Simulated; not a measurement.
## Preparing CaF2 (Fm-3m) as a host crystal

Before any defect goes in: CaF2 (Fm-3m) at rest, and how it screens a charge.

Main program and level: unnamed code; plane-wave PAW DFT, PBEsol; relaxation of the host's cell and atoms; PAW set soft_1, in the first sound run; inputs show where later runs differ.

**Measured values to reproduce.**

For CaF2, fluorite (Bridgman-grown crystal machined into a cylinder, 15 K), “Microwave characterisation of CaF2 at cryogenic temperatures using a dielectric resonator technique” (2012, arxiv:1209.0110) gives, by TE011 dielectric resonator: static dielectric constant (real relative permittivity at 29.25 GHz, 15 K) 6.483 ± 0.026 [Microwave value at 29.25 GHz; abstract gives 6.484 at 15 K; uncertainty dominated by …].

## 1. Starting point

It takes space group Fm-3m (No. 225, cubic). The conventional cell has a = 5.516 Å, b = 5.516 Å, c = 5.516 Å, α = 90.00°, β = 90.00°, γ = 90.00°. Nearest to Ca lie 8 F at 2.39 Å. Nearest to F lie 4 Ca at 2.39 Å. Farther neighbours and most contacts between anions are not listed.

## 2. Host cell relaxation

Lattice and positions are set free, within the symmetry that the program keeps.

The input, cell/input.yaml:

```yaml
crystal:
  lattice:
    - [0.0, 2.758026, 2.758026]
    - [2.758026, 0.0, 2.758026]
    - [2.758026, 2.758026, 0.0]
  atoms:
    - { symbol: Ca, position: [0.0, 0.0, 0.0] }
    - { symbol: F, position: [0.75, 0.75, 0.75] }
    - { symbol: F, position: [0.25, 0.25, 0.25] }
basis:
  ecutwfc: 420
  xc_grid: 2
hamiltonian:
  xc: pbesol
  pseudopotentials: { kind: paw, paw: { folder: soft_1 }, xc_functional: pbe }
kpoints:
  mp_grid: { grid: [9, 9, 9] }
scf:
  occupations: { method: fixed }
  max_iter: 100
relax:
  f_tol: 0.005
  max_steps: 60
  cell: {}
output:
  forces: true
  stress: true
checkpoint:
  write: "../cell.run"
  compress: false
  write_wavefunctions: false
  write_every: 100000
```

Started as:

```
$ dft run input.yaml --threads 32 --pin off --max-ram 84787MiB --backend cuda --events-out ev --progress --plain --runs-dir out --max-vram 78GiB
```

Numbers of over 12 decimals in the logs are rounded to 6 here.

The log of the run:

```text
[... repeated set-up lines and file paths are left out, and long positions are rounded to six places ...]
Engine: dft, aarch64-unknown-linux-gnu
Pseudopotentials: kind: paw
Pseudopotential: Ca, paw, valence charge 10, recommended cutoff 420 eV (normal), soft_1/Ca.paw
Pseudopotential: F, paw, valence charge 7, recommended cutoff 420 eV (normal), soft_1/F.paw
Functional definition: PBEsol
  exchange = pbesol_x
  correlation = pbesol_c
[...]
Crystal: 3 atoms, lattice volume = 41.959 Å³
Basis set: ecut = 420 eV, 869 PW (Γ), exchange–correlation on 54×54×54 points (8 copies of the dense FFT grid, shifted against one another)
Bands: 16, of which v1, the nominal top of the filled ones, is band 12 counted from 1 (11 counted from 0)
Symmetry: 48 space group operations
Space group: Fm-3m (ITA 225), of the structure as read, at distance tolerance 3.5e-5 Å
k-points: 35 of 729
Non-local potential: Ca, projectors of the file, l = 0: 3, l = 1: 2, l = 2: 2
Non-local potential: F, projectors of the file, l = 0: 2, l = 1: 2, l = 2: 1
PAW form: soft (Blöchl's): semilocal exchange-correlation on the pseudo side does not see the compensation charge
PAW frozen core: Ca, regenerated for the run's functional, and the local potential with it (the file was generated under x = pbe(κ = 0.804, μ = 0.219515), c = pbe(β = 0.066725))
PAW frozen core: F, regenerated for the run's functional, and the local potential with it (the file was generated under x = pbe(κ = 0.804, μ = 0.219515), c = pbe(β = 0.066725))
PAW one-centre angular grid: Ca, 110 points (default); XC on 64 Gauss nodes
PAW one-centre angular grid: F, 110 points (default); XC on 64 Gauss nodes
Initial density: superposition of atomic densities (chi_scale 0.1, normalization cell, long waves kept (reshape's long-wave potential 0.00 eV rms))
Initial wavefunctions: pseudopotential atomic-orbital guess
[...]
Functional: x = pbesol(κ = 0.804, μ = 0.123457), c = pbesol(β = 0.046)
SCF iter   1: F=—  HF=-3404.191610 eV  |Δ(HF+E_count)|=         —  Δρ=1.74e-1  dr2=1.20e1  Hψ=2774
preconditioner: auto → none  [insulator: Δε(μ)=3.941 eV  Ē_g=15.489 eV  n_scr=14 (ndim 8)  ℏωp=26.9 eV  f_vac=0.000  ε∞_Penn≈4.0]
SCF iter   2: F=—  HF=-3402.171154 eV  |Δ(HF+E_count)|=    2.02e0  Δρ=1.31e-1  dr2=4.55e0  Hψ=1725
[...]
SCF iter   8: F=-3400.868688 eV  HF=-3400.868688 eV  |Δ(HF+E_count)|=   8.15e-9  Δρ=2.28e-6  dr2=2.14e-9  Hψ=1943
SCF 1 converged in 8 iterations: F = -3400.868688 eV  dr2 = 2.14e-9
  greatest PAW one-centre occupation: 0.995 electrons in one spin orbital (limit 2), on the Ca atom at site 0 (counted from 0), in its partial waves of l = 0
relax step   1: F+E_penalty+E_count = -3400.86868831 eV  Δ(F+E_penalty+E_count) = +0.000e0 eV  max|allowed force component| = 5.011e-18 eV/Å  Δτ_max = 0.0000 Å  P = -4.033 GPa  Ω = 41.959 Å³  (8 SCF iters, dr2 threshold 1.00e-7 eV, accepted)
[... the SCF cycles and remarks between the steps are left out from here to the last step ...]
relax step   2: F+E_penalty+E_count = -3400.89935061 eV  Δ(F+E_penalty+E_count) = -3.066e-2 eV  max|allowed force component| = 4.626e-17 eV/Å  Δτ_max = 0.0000 Å  P = -0.492 GPa  Ω = 40.128 Å³  energy of the carried Pulay correction = +4.046e-3 eV  (6 SCF iters, dr2 threshold 3.00e-7 eV, accepted)
relax step   3: F+E_penalty+E_count = -3400.90024407 eV  Δ(F+E_penalty+E_count) = -8.935e-4 eV  max|allowed force component| = 3.816e-17 eV/Å  Δτ_max = 0.0000 Å  P = +0.038 GPa  Ω = 39.886 Å³  energy of the carried Pulay correction = +4.595e-3 eV  (5 SCF iters, dr2 threshold 3.00e-7 eV, accepted)
relax step   4: F+E_penalty+E_count = -3400.89706836 eV  Δ(F+E_penalty+E_count) = +3.176e-3 eV  max|allowed force component| = 3.624e-17 eV/Å  Δτ_max = 0.0000 Å  P = -0.163 GPa  Ω = 39.886 Å³  stress off target by 1.63e-1 GPa  SCF on the basis re-selected at this cell (its energy is not comparable with the rows above)  (6 SCF iters)
relax step   5: F+E_penalty+E_count = -3400.89726998 eV  Δ(F+E_penalty+E_count) = -2.016e-4 eV  max|allowed force component| = 3.893e-17 eV/Å  Δτ_max = 0.0000 Å  P = +0.002 GPa  Ω = 39.812 Å³  energy of the carried Pulay correction = +1.643e-4 eV  (5 SCF iters, dr2 threshold 6.68e-8 eV, accepted)
[...]
iter 1 solved again at ethr=1.48e-7 eV; its pass at ethr=3.10e-3 eV (dr2=3.56e-5 eV) is discarded
SCF iter   1: F=—  HF=-3400.897227 eV  |Δ(HF+E_count)|=         —  Δρ=1.35e-5  dr2=2.08e-8  Hψ=4346
[...]
SCF iter   2: F=—  HF=-3400.897141 eV  |Δ(HF+E_count)|=   8.60e-5  Δρ=7.73e-6  dr2=1.27e-8  Hψ=1020
SCF iter   3: F=—  HF=-3400.897141 eV  |Δ(HF+E_count)|=  1.56e-10  Δρ=4.18e-6  dr2=1.62e-9  Hψ=761
SCF iter   4: F=—  HF=-3400.897141 eV  |Δ(HF+E_count)|=   2.50e-9  Δρ=1.13e-6  dr2=3.17e-10  Hψ=980
SCF iter   5: F=—  HF=-3400.897141 eV  |Δ(HF+E_count)|=  6.32e-11  Δρ=4.29e-7  dr2=3.63e-11  Hψ=887
SCF iter   6: F=-3400.897141 eV  HF=-3400.897141 eV  |Δ(HF+E_count)|=  9.55e-12  Δρ=1.23e-7  dr2=1.94e-12  Hψ=3468
SCF 6 converged in 6 iterations: F = -3400.897141 eV  dr2 = 1.94e-12
relax step   6: F+E_penalty+E_count = -3400.89714134 eV  Δ(F+E_penalty+E_count) = +1.286e-4 eV  max|allowed force component| = 3.469e-17 eV/Å  Δτ_max = 0.0000 Å  P = -0.003 GPa  Ω = 39.812 Å³  stress off target by 3.27e-3 GPa  SCF on the basis re-selected at this cell (its energy is not comparable with the rows above)  (6 SCF iters)
basis re-selected at this cell: Δ(F+E_penalty+E_count) = +1.286e-4 eV, ΔP = -0.006 GPa vs the last step (what re-selecting the basis moved, of the pressure what is left beyond the Pulay correction that the steps carried, after the strain that the cell walked [...]
SCF converged after 6 iterations
Free energy (F): -3400.897141 eV
Harris-Foulkes:  -3400.897141 eV  (|F-HF|=3.64e-12)
Internal energy: -3400.897141 eV  (E = F + TS)
E sigma→0 (E₀):  -3400.897141 eV
Fermi energy:    3.422049 eV
--- Per-component energies (eV) ---
  E_band       = -182.006056
  E_kinetic    = 650.890421
  E_local      = -1779.052841  (includes V_loc(G=0)·N_el)
  E_nonlocal   = 265.962991
  E_hartree    = 627.022923
  E_xc         = -280.100739
  E_vxc        = -356.167814  (∫ρ·V_xc dr)
  E_paw        = -1239.869289  (= ΣΔE_a)
  E_vpaw       = -217.686043  (= ΣTr[D̂ρ^β])
  E_aug_tail   = 0.001394  (compensation charges beyond the density's cutoff)
  E_ewald      = -1645.955681
  E_core_change = 0.203680  (= ΣΔE_core)
  E_smearing   = -0.000000  (= −TS)
  E_closure    = -0.000000  (closes the sum)
  Σ components = -3400.897141   (vs F -3400.897141, Δ=0.00e0)
--- Forces (eV/Å), atoms counted from 1 ---
  atom   1  Ca     0.00000000    -0.00000000    -0.00000000
  atom   2  F     -0.00000000    -0.00000000    -0.00000000
  atom   3  F      0.00000000     0.00000000     0.00000000
  max |Σ_I F_I| component: 4.63e-18 eV/Å
--- Stress (GPa, compression-positive) ---
       -0.003266      -0.000000      -0.000000
       -0.000000      -0.003266       0.000000
       -0.000000      -0.000000      -0.003266
  P = ⅓ Tr σ = -0.0033 GPa (-0.033 kbar)
--- Band table (eV; the first three rows and the last of 35) ---
  k-point 0: bands = ["-32.2695", "-16.4313", "-15.6087", "-13.2934", [... 8 left out ...] "10.6866", "12.6561", "12.6561", "14.8497"]
  k-point 1: bands = ["-32.2649", "-16.4666", "-15.6423", "-13.2990", [... 8 left out ...] "11.0139", "12.6849", "12.6849", "14.7211"]
  [... further k-points left out ...]
--- Relaxed structure (4 steps of the walk, 4 accepted, 2 SCFs on fresh bases) ---
  F+E_penalty+E_count = -3400.89714134 eV   max|allowed force component| = 3.469e-17 eV/Å   (the final SCF, on the basis selected at the relaxed cell)
  cell:  # Å, volume = 39.8117 Å³
    - [0, 2.710151, 2.710151]
    - [2.710151, 0, 2.710151]
    - [2.710151, 2.710151, 0]
  atoms:
    - { symbol: Ca, position: [0, 0, 0] }
    - { symbol: F, position: [0.75, 0.75, 0.75] }
    - { symbol: F, position: [0.25, 0.25, 0.25] }
```

It took 2 s on 1 × NVIDIA GB200 with 32 threads of Arm Neoverse V2, shared host; peak memory 0.9 GiB; 6.9 s of CPU time.

The steps of the relaxation:

```
step  energy less that of the first step (eV)  largest force component (eV/Å)  pressure (GPa)  volume (Å³)
   1                                   0.0000                          0.0000           -4.03        41.96
   2                                  -0.0307                          0.0000           -0.49        40.13
   3                                  -0.0316                          0.0000            0.04        39.89
   4                                  -0.0284                          0.0000           -0.16        39.89
   5                                  -0.0286                          0.0000            0.00        39.81
  6*                                  -0.0285                          0.0000            0.00        39.81
```

Relaxation steps marked * repeat the geometry before them on a plane-wave basis chosen anew for their cell, so energy and pressure can jump there. The log counts 2 steps on a newly chosen plane-wave basis, not all of them marked here; energy and pressure can jump at such steps.

Forces are held to the 48 operations that the run works with; a distortion that breaks them can't arise in this run.

```
conventional cell, symmetrised  before  after  change
                         a (Å)   5.516  5.420  -1.7 %
                         b (Å)   5.516  5.420  -1.7 %
                         c (Å)   5.516  5.420  -1.7 %
              volume (Å³/atom)   13.99  13.27  -5.1 %
```

Final coordinates:

```xyz
3
Lattice="0.0000 2.7102 2.7102 2.7102 0.0000 2.7102 2.7102 2.7102 0.0000" Properties=species:S:1:pos:R:3 pbc="T T T"
Ca    0.0000    0.0000    0.0000
F     4.0652    4.0652    4.0652
F     1.3551    1.3551    1.3551
```

This step gave:

```yaml
pressure: -0.003266 GPa
```

The relaxation ends with a pressure of 0.00 GPa.

## 3. Dielectric tensors of the host

The response to a uniform electric field gives the electronic dielectric tensor.

This step: plane-wave PAW DFPT, PBEsol; dielectric tensors, Born charges and zone-centre modes of the host; PAW set soft_1.

The input, eps/input.yaml:

```yaml
crystal:
  lattice:
    - [0.0, 2.710151393, 2.710151393]
    - [2.710151393, 0.0, 2.710151393]
    - [2.710151393, 2.710151393, 0.0]
  atoms:
    - { symbol: Ca, position: [0.0, 0.0, 0.0] }
    - { symbol: F, position: [0.75, 0.75, 0.75] }
    - { symbol: F, position: [0.25, 0.25, 0.25] }
basis:
  ecutwfc: 420
hamiltonian:
  xc: pbesol
  pseudopotentials: { kind: paw, paw: { folder: soft_1 }, xc_functional: pbe }
kpoints:
  mp_grid: { grid: [8, 8, 8] }
scf:
  occupations: { method: fixed }
  max_iter: 100
phonons:
  method: dfpt
  dielectric: true
  rigid_motions: translations
```

The log of the run:

```text
[...]
device memory: the entry about to start is reckoned to put 1.5 GiB on a device that reports 173.8 GiB free (of which the cap on the GPU budget leaves the run 78.0 GiB)
GPU FFT provider: cuFFT
GPU libraries: cuBLAS 13.8.1, cuFFT 12.4.0, cuSOLVER 12.3.2
GPU matrix products: emulated (plane waves: as basis.precision tells), large ones in fixed point in workspaces of 1.00 GiB
Crystal: 3 atoms, lattice volume = 39.812 Å³
Basis set: ecut = 420 eV, 749 PW (Γ), exchange–correlation on 54×54×54 points (8 copies of the dense FFT grid, shifted against one another)
Bands: 16, of which v1, the nominal top of the filled ones, is band 12 counted from 1 (11 counted from 0)
Symmetry: 48 space group operations
k-points: 95 of 512 (irreducible under 4 space group operations, time reversal used)
[...]
GPU buffer pool allocated for 19683 grid points (all kernels)
GPU transforms: local potential and band sums: pruned to the plane-wave sphere, on 25×25×25
[...]
SCF iter   1: F=—  HF=-3404.145879 eV  |Δ(HF+E_count)|=         —  Δρ=1.73e-1  dr2=1.13e1  Hψ=7534
[...]
SCF iter   9: F=-3400.897059 eV  HF=-3400.897059 eV  |Δ(HF+E_count)|=  5.69e-10  Δρ=6.47e-8  dr2=7.58e-13  Hψ=10675
SCF 1 converged in 9 iterations: F = -3400.897059 eV  dr2 = 7.58e-13
[...]
the response reads at least the filled bands of the reference SCF and the lowest empty band at each k-point, and that SCF's band table does not vouch for those bands. The notice of the band table in this run's record says why
DFPT response loops at Γ: preconditioner auto → none (the input reference at scf.mixing.eps_inf says where Resta's filter doesn't serve); β = 0.50; Broyden in place of MSR1
SCF converged after 9 iterations
Free energy (F): -3400.897059 eV
[...]
Internal energy: -3400.897059 eV  (E = F + TS)
E sigma→0 (E₀):  -3400.897059 eV
Fermi energy:    3.440764 eV
[...]
--- Band table (eV; the first three rows and the last of 95) ---
[...]
[... further k-points left out ...]
--- Phonons (Γ-DFPT): 2 representative perturbations + reference, on 95 of 512 k-points (Σ response iterations 12) ---
  k mesh reduced under 4 symmetry operations, with k and −k counted as one. Each operation leaves every solved perturbation unchanged. A smaller set is not considered because the run solves the response to a homogeneous field
  ASR residual: 4.906e-5 → 0.000e0 eV/Å²; symmetrization residual: 1.834e-6 eV/Å²
  ASR residual per site (eV/Å²): 2.43e-5 4.91e-5 4.91e-5
  Γ frequencies (cm⁻¹): 0.00 0.00 0.00 249.06 249.06 249.06 318.70 318.70 318.70
  ε∞ (high-frequency dielectric tensor):
        2.323724    -0.000000    -0.000000
        0.000000     2.323724     0.000000
        0.000000    -0.000000     2.323724
  ε⁰ (static dielectric tensor: ions relaxed, cell fixed):
        8.084303     0.000000    -0.000000
        0.000000     8.084303     0.000000
       -0.000000     0.000000     8.084303
  ε⁰ − ε∞ (ionic part):
        5.760579     0.000000    -0.000000
        0.000000     5.760579     0.000000
       -0.000000     0.000000     5.760579
  softest optical mode at Γ: 249.06 cm⁻¹; the repairs (sum rule, projections) moved no ω² at Γ by more than (0.97 cm⁻¹)²
  Born effective charges Z* (e; rows j = field, columns β = displacement):
    site 0:
         2.37463    0.00000   -0.00000
        -0.00000    2.37463   -0.00000
         0.00000    0.00000    2.37463
    site 1:
        -1.18731   -0.00000    0.00000
         0.00000   -1.18731    0.00000
         0.00000   -0.00000   -1.18731
    site 2:
        -1.18731    0.00000    0.00000
         0.00000   -1.18731    0.00000
         0.00000   -0.00000   -1.18731
  Z* charge neutrality: 3.634e-6 e pre-enforcement
  k-mesh period / interband length: 30.7 Å / 0.87 Å = 35.38 at k = (0.0000, 0.0000, 0.0000), direct gap 7.507 eV — 14 or more, which is no proof of convergence
  optical modes at Γ without the LO–TO term, one row a degenerate level:
      ω (cm⁻¹)  modes    IR ((D/Å)²/amu)
        249.06      3            20.0094
        318.70      3             0.0000
  optical modes at Γ + LO–TO along q̂ = [1.0000, 0.0000, 0.0000]:
      ω (cm⁻¹)  modes    IR ((D/Å)²/amu)
        249.06      2            13.3396
        318.70      3             0.0000
        464.54      1             6.6698
  optical modes at Γ + LO–TO along q̂ = [0.0000, 1.0000, 0.0000]:
      ω (cm⁻¹)  modes    IR ((D/Å)²/amu)
        249.06      2            13.3396
        318.70      3             0.0000
        464.54      1             6.6698
  optical modes at Γ + LO–TO along q̂ = [0.0000, 0.0000, 1.0000]:
      ω (cm⁻¹)  modes    IR ((D/Å)²/amu)
        249.06      2            13.3396
        318.70      3             0.0000
        464.54      1             6.6698
```

Elapsed: 3.8 s, on 1 × NVIDIA GB200 with 32 threads; peak memory 1.3 GiB.

Electronic dielectric tensor:

```
2.32 0.00 0.00
0.00 2.32 0.00
0.00 0.00 2.32
```

Static dielectric tensor:

```
8.08 0.00 0.00
0.00 8.08 0.00
0.00 0.00 8.08
```

The electronic dielectric tensor is isotropic, 2.32. The static dielectric tensor is isotropic, 8.08.

[end of part 1 of 2]

[Logs are printed without paths, hosts, clocks, repeated set-up lines and the standing remarks that a program may print on its own settings, such as how far it seeks lower states.]

[Hosts, paths, dates, database ids (printed as entryN), source tags and the programs' standing remarks are cut or masked in the printed files.]

[Runs of the host that timed out are not shown.]

[For some hosts the program warned that the k-mesh of the response run may be too coarse for force constants and the static dielectric constant; such warnings are not always shown.]
